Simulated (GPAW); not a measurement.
**MgTe: what the settings do to the optical spectrum**

How far do the settings move the optical read-outs of MgTe?

Method: DFT, PBE, plane-wave PAW (GPAW data sets), scalar-relativistic, RPA, optical limit, in GPAW 26.7.0.

**1. The starting structure**

It takes space group P6_3mc (No. 186, hexagonal). Conventional cell: a = 4.520 Å, b = 4.520 Å, c = 7.330 Å, α = 90.00°, β = 90.00°, γ = 120.00°. Te has 4 Mg at 2.74 to 2.82 Å nearest. Nearest to Mg lie 4 Te at 2.74 to 2.82 Å. Farther neighbours and most contacts between anions are not listed.

Coordinates:

```cif
data_structure
_symmetry_space_group_name_H-M 'P 1'
_symmetry_Int_Tables_number 1
_cell_length_a 4.5200
_cell_length_b 4.5200
_cell_length_c 7.3300
_cell_angle_alpha 90.000
_cell_angle_beta 90.000
_cell_angle_gamma 120.000
_cell_volume 129.69
loop_
_atom_site_label
_atom_site_type_symbol
_atom_site_fract_x
_atom_site_fract_y
_atom_site_fract_z
_atom_site_occupancy
Te1 Te 0.66667 0.33333 0.88500 1
Te2 Te 0.33333 0.66667 0.38500 1
Mg3 Mg 0.66667 0.33333 0.50000 1
Mg4 Mg 0.33333 0.66667 0.00000 1
```

**2. Ground state**

The self-consistent density comes first; it also tells whether there is a gap, which decides the occupations and the need for a Drude term.

This step: DFT, PBE, plane-wave PAW (GPAW data sets), scalar-relativistic, ground state (GPAW 26.7.0).

File gs.py:

```python
from ase import Atoms
from ase.dft.bandgap import bandgap
from gpaw import GPAW, PW, FermiDirac

atoms = Atoms(['Te', 'Te', 'Mg', 'Mg'],
              cell=[[4.519999999997, 0.000000000000, 0.000000000000],
                    [-2.259999999998, 3.914434825103, 0.000000000000],
                    [0.000000000000, 0.000000000000, 7.330000000000]],
              scaled_positions=[[0.666666666667, 0.333333333333, 0.885000000000],
                                [0.333333333333, 0.666666666667, 0.385000000000],
                                [0.666666666667, 0.333333333333, 0.500000000000],
                                [0.333333333333, 0.666666666667, 0.000000000000]],
              pbc=[True, True, True])
atoms.calc = GPAW(mode=PW(500), xc='PBE', kpts={'size': (6, 6, 3), 'gamma': True},
                  occupations=FermiDirac(0.05), maxiter=150, txt='gs.txt')
print('energy (eV)', atoms.get_potential_energy())
print('Fermi level (eV)', atoms.calc.get_fermi_level())
print('valence electrons', atoms.calc.get_number_of_electrons())
print('gap (eV)', bandgap(atoms.calc, output=None)[0])
print('direct gap (eV)', bandgap(atoms.calc, direct=True, output=None)[0])
atoms.calc.write('gs.gpw')
```

The run is started by

```sh
> OMP_NUM_THREADS=1 python gs.py
```

Numbers of over 12 decimals in the logs are rounded to 6 here.

Log:

```text
__  _  _
 | _ |_)|_||  |
 |__||  | ||/\| - 26.7.0

Versions:
  Python: 3.12.14
  ASE:    3.29.0
  Numpy:  2.5.5
  Scipy:  1.18.1
  Libxc:  7.0.0

Input parameters:
  mode=PW(ecut=500.0),
  kpts=MonkhorstPack(size=(6, 6, 3), gamma=True),
  maxiter=150,
  occupations=Occupations(name='fermi-dirac', width=0.05, fixmagmom=False),
  xc=XC(name='PBE')

Diagonalizing LCAO Hamiltonian
Converting LCAO to pw mode

            Te
[...]
|          8 |        -7.937 |     2.000 |
|          9 |        -7.279 |     2.000 |
[...]
|         22 |         8.683 |     0.000 |
|         23 |         9.732 |     0.000 |

Gap: 2.573 eV
Transition (v -> c):
  (s=0, k=0, n=15, [0.00, 0.00, 0.00]) -> (s=0, k=0, n=16, [0.00, 0.00, 0.00])
No difference between direct/indirect transitions

--- standard output ---
energy (eV) -13.087571
Fermi level (eV) 3.483425
valence electrons 32.0
gap (eV) 2.573084
direct gap (eV) 2.573084
[key lines of the parts left out:]
Converged in 9 steps
Free energy:     -13.087571
dipole moment: (-0.000064, -0.000111, -4.149761)  # |e|*Ang
```

It took 22 s on 1 thread of Arm Neoverse V1, shared host; peak memory 0.19 GiB.

This step gave:

* energy: -13.09 eV
* Fermi energy: 3.483 eV
* gap on the k-mesh: 2.573 eV
* direct gap on the mesh: 2.573 eV
* electrons: 32

There is a gap, 2.57 eV on this mesh (points off the mesh can give less), so no carriers' term is needed.

**3. Bands for the response**

The response needs many more empty bands than the density does.

This step: DFT, PBE, plane-wave PAW (GPAW data sets), scalar-relativistic, bands at fixed density (GPAW 26.7.0).

File nscf.py:

```python
from ase.dft.bandgap import bandgap
from gpaw import GPAW, FermiDirac

calc = GPAW('gs.gpw').fixed_density(kpts={'size': (8, 8, 5), 'gamma': True}, nbands=82, convergence={'bands': 76},
                                    occupations=FermiDirac(0.001), txt='nscf.txt')
print('gap (eV)', bandgap(calc, output=None)[0])
print('direct gap (eV)', bandgap(calc, direct=True, output=None)[0])
print('top band over the Fermi level (eV)', min(calc.get_eigenvalues(kpt=k)[75] for k in range(len(calc.get_ibz_k_points()))) - calc.get_fermi_level())
calc.write('full.gpw', mode='all')
```

The run is started by

```sh
> OMP_NUM_THREADS=1 python nscf.py
```

Log:

```text
Diagonalizing LCAO Hamiltonian
Converting LCAO to pw mode
convergence criteria:
- Maximum integral of absolute [eigenst]ate change: 4e-08 eV^2 / valence electron
maximum number of iterations: 150

SCF iterations
|iter     |      energy | eigst |  dens |
|iter:   1||             | +3.82 |       |
|iter:   2||             | +2.67 |       |
|iter:   3||             | +1.83 |       |
[...]
|iter:  22||             | -6.94 |       |
|iter:  23||             | -7.28 |       |
|iter:  24||             | -7.58c|       |
SCF steps: 24
  __  _  _
 | _ |_)|_||  |
 |__||  | ||/\| - 26.7.0

Versions:
  Python: 3.12.14
  ASE:    3.29.0
  Numpy:  2.5.5
  Scipy:  1.18.1
  Libxc:  7.0.0

Input parameters:
  mode=PW(ecut=500.0),
  convergence={'bands': 76},
  gpts=array([24, 24, 40]),
  kpts=MonkhorstPack(size=(8, 8, 5), gamma=True),
  maxiter=150,
  nbands=82,
  occupations=Occupations(name='fermi-dirac', width=0.001, fixmagmom=False),
  parallel={},
  xc=XC(name='PBE')

--- standard output ---
gap (eV) 2.573084
direct gap (eV) 2.573084
top band over the Fermi level (eV) 28.624532
```

Elapsed: 7.2 min, on 1 thread; peak memory 0.38 GiB.

**4. Dielectric function, RPA**

Local fields let the induced charge screen the field inside the cell, which as a rule lowers ε, most along directions where the density is uneven.

This step: DFT, PBE, plane-wave PAW (GPAW data sets), scalar-relativistic, RPA, optical limit (GPAW 26.7.0).

File df.py:

```python
from gpaw.response.df import DielectricFunction

df = DielectricFunction('full.gpw', frequencies={'type': 'nonlinear', 'domega0': 0.03, 'omega2': 8},
                        ecut=60,
                        eta=0.1,
                        nbands=76,
                        txt='df.txt')
for direction in ['x', 'z']:
    df.get_dielectric_function(xc='RPA', direction=direction, filename=f'df_{direction}.csv')
```

The run is started by

```sh
> OMP_NUM_THREADS=1 python df.py
```

Log:

```text
Using integrator: PointIntegrator
NonLinearFrequencyDescriptor(from 0.000 to 106.549 eV, 546 points)
Nonperiodic BCs:  [False False False]
Using integrator: PointIntegrator
NonLinearFrequencyDescriptor(from 0.000 to 106.549 eV, 546 points)
Nonperiodic BCs:  [False False False]

Calculating chi0 body with:
    Ground state adapter containing:
    Number of spins: 1
    Number of kpoints: 320
    Number of irreducible kpoints: 40
    Number of completely occupied states: 16
    Number of partially occupied states: 16

    Linear response parametrization:
    q_c: [0.0, 0.0, 0.0]
[...]
Calculating chi0 optical extensions with:
    Ground state adapter containing:
    Number of spins: 1
    Number of kpoints: 320
    Number of irreducible kpoints: 40
    Number of completely occupied states: 16
    Number of partially occupied states: 16

    Linear response parametrization:
    Number of frequency points: 546
    Planewave cutoff: 60.0
    Number of bands: 76
    Number of planewaves: 135
    Broadening (eta): 0.1
Integrating chi0 head and wings.

Symmetries of q_c:
    Direct symmetries (Uq -> q): 6
    Indirect symmetries (TUq -> q): 6
In total 12 allowed symmetries.

40 groups of equivalent kpoints. 87.5% reduction.

Integral kind: spectral function wings
```

The job ended after 57 s (1 thread; peak memory 0.7 GiB).

Numbers from this step:

```
electronic dielectric constant ε∞, mean over x, y and z (by symmetry where fewer were run) : 4.961
main peak of Im epsilon, first axis                                                        : 4.511 eV
centre of weight of the strongest loss peak in the window                                  : 13.39 eV
```

The Im ε has structure finer than the step of the table below, so its rows give means over 1 eV, whole bins alone (the curve runs from 0 to 21.9 eV). Peaks (eV: height): E ∥ x 4.5: 13.7, 5.5: 8.90; E ∥ z 4.4: 12.5, 5.1: 8.58.

Values under the direct gap are tails of Lorentzian lines. Table of Im ε by photon energy; means over each step:

```
photon energy (eV)   E ∥ x   E ∥ z
                 1  0.0335  0.0374
                 2   0.110   0.160
                 3   0.829    1.02
                 4    5.41    6.95
                 5    8.28    7.86
                 6    6.46    5.77
                 7    4.15    4.38
                 8    3.32    2.95
                 9    1.87    1.96
                10    1.28    1.18
                11   0.697   0.808
                12   0.550   0.575
                13   0.468   0.468
                14   0.342   0.324
                15   0.423   0.341
                16   0.321   0.335
                17   0.297   0.262
                18   0.286   0.297
                19   0.243   0.250
                20   0.252   0.255
                21   0.239   0.206
```

**5. ALDA kernel**

ALDA on top of RPA lets exchange and correlation respond too.

This step: DFT, PBE, plane-wave PAW (GPAW data sets), scalar-relativistic, linear-response TDDFT with the ALDA kernel, optical limit (GPAW 26.7.0).

df.py, as its differences from that of step 4:

```diff
@@ -8,2 +8,2 @@
 for direction in ['x', 'z']:
-    df.get_dielectric_function(xc='RPA', direction=direction, filename=f'df_{direction}.csv')
+    df.get_dielectric_function(xc='ALDA', direction=direction, filename=f'df_{direction}.csv')
```

The run is started by

```sh
> OMP_NUM_THREADS=1 python df.py
```

Log:

```text
Using integrator: PointIntegrator
NonLinearFrequencyDescriptor(from 0.000 to 106.549 eV, 546 points)
Nonperiodic BCs:  [False False False]
Using integrator: PointIntegrator
NonLinearFrequencyDescriptor(from 0.000 to 106.549 eV, 546 points)
Nonperiodic BCs:  [False False False]

Calculating chi0 body with:
    Ground state adapter containing:
    Number of spins: 1
    Number of kpoints: 320
    Number of irreducible kpoints: 40
    Number of completely occupied states: 16
    Number of partially occupied states: 16

    Linear response parametrization:
    q_c: [0.0, 0.0, 0.0]
[...]
Calculating chi0 optical extensions with:
    Ground state adapter containing:
    Number of spins: 1
    Number of kpoints: 320
    Number of irreducible kpoints: 40
    Number of completely occupied states: 16
    Number of partially occupied states: 16

    Linear response parametrization:
    Number of frequency points: 546
    Planewave cutoff: 60.0
    Number of bands: 76
    Number of planewaves: 135
    Broadening (eta): 0.1
Integrating chi0 head and wings.

Symmetries of q_c:
    Direct symmetries (Uq -> q): 6
    Indirect symmetries (TUq -> q): 6
In total 12 allowed symmetries.

40 groups of equivalent kpoints. 87.5% reduction.

Integral kind: spectral function wings
```

Run time: 1.8 min. Hardware: 1 thread; peak memory 1.6 GiB.

Read-outs, printed or worked out from the files:

```
electronic dielectric constant ε∞, mean over x, y and z (by symmetry where fewer were run) : 5.366
main peak of Im epsilon, first axis                                                        : 4.483 eV
centre of weight of the strongest loss peak in the window                                  : 13.59 eV
```

The Im ε, E ∥ x has structure finer than the step of the table below, so its rows give means over 0.5 eV, whole bins alone (the curve runs from 0 to 21.9 eV). Peaks (eV: height): base run 4.52: 13.7, 5.47: 8.90; ALDA kernel 4.47: 16.4, 5.42: 9.98.

The runs together, line E ∥ x. The Im ε, E ∥ x by photon energy; means over each step:

```
photon energy (eV)  base run  ALDA kernel
               0.5    0.0151       0.0175
               1.0    0.0327       0.0380
               1.5    0.0569       0.0663
               2.0    0.0991        0.116
               2.5     0.322        0.374
               3.0     0.599        0.717
               3.5      1.93         2.40
               4.0      4.66         6.00
               4.5      10.9         13.1
               5.0      6.72         7.35
               5.5      7.73         8.49
               6.0      6.50         6.74
               6.5      5.15         5.36
               7.0      4.00         3.99
               7.5      3.42         3.58
               8.0      3.76         3.66
               8.5      2.28         2.13
               9.0      1.87         1.75
               9.5      1.59         1.47
              10.0      1.29         1.16
              10.5     0.911        0.818
              11.0     0.698        0.637
              11.5     0.560        0.528
              12.0     0.539        0.516
              12.5     0.555        0.521
              13.0     0.446        0.427
              13.5     0.408        0.387
              14.0     0.337        0.328
              14.5     0.338        0.363
              15.0     0.466        0.447
              15.5     0.377        0.340
              16.0     0.309        0.290
              16.5     0.301        0.286
              17.0     0.297        0.282
              17.5     0.304        0.281
              18.0     0.287        0.257
              18.5     0.252        0.229
              19.0     0.242        0.229
              19.5     0.247        0.230
              20.0     0.260        0.231
              20.5     0.251        0.222
              21.0     0.243        0.199
              21.5     0.213        0.181
```

ε∞ goes from 4.96 to 5.37, the main peak goes from 4.51 to 4.48 eV and the centre of weight of the strongest loss peak goes from 13.4 to 13.6 eV, at about the same cost with the bands' step included (this step alone took 1.8 min, against 57 s).

**6. Summary of results**

```yaml
electronic_dielectric_constant_eps_infinity_mean_over_x_y_and_z_by_symmetry_where_fewer_were_run_rpa: 4.96
main_peak_of_im_epsilon_first_axis: 4.51 eV
centre_of_weight_of_the_strongest_loss_peak_in_the_window_first_axis: 13.4 eV
```

In words: ε∞ moves in “ALDA kernel” (+8 %). On the mesh the gap is 2.57 eV and the least direct gap 2.57 eV. In the base spectrum excitons and phonon-assisted transitions are missing; PBE gaps are as a rule too small, which pulls the onset down and ε∞ up. Spin-orbit coupling is left out although heavy atoms are present. The sum runs over mesh points, so small or evenly spaced maxima can still be ripples of the mesh. The mesh misses the corner K of the hexagonal zone, so gaps read from it can be too wide where band edges lie there.

[Machine, clock and banner lines and Python warnings are left out of the logs.]

[Logs are printed without paths, hosts, clocks, repeated set-up lines and the standing remarks that a program may print on its own settings, such as how far it seeks lower states.]

[Hosts, paths, dates, database ids (printed as entryN), source tags and the programs' standing remarks are cut or masked in the printed files.]
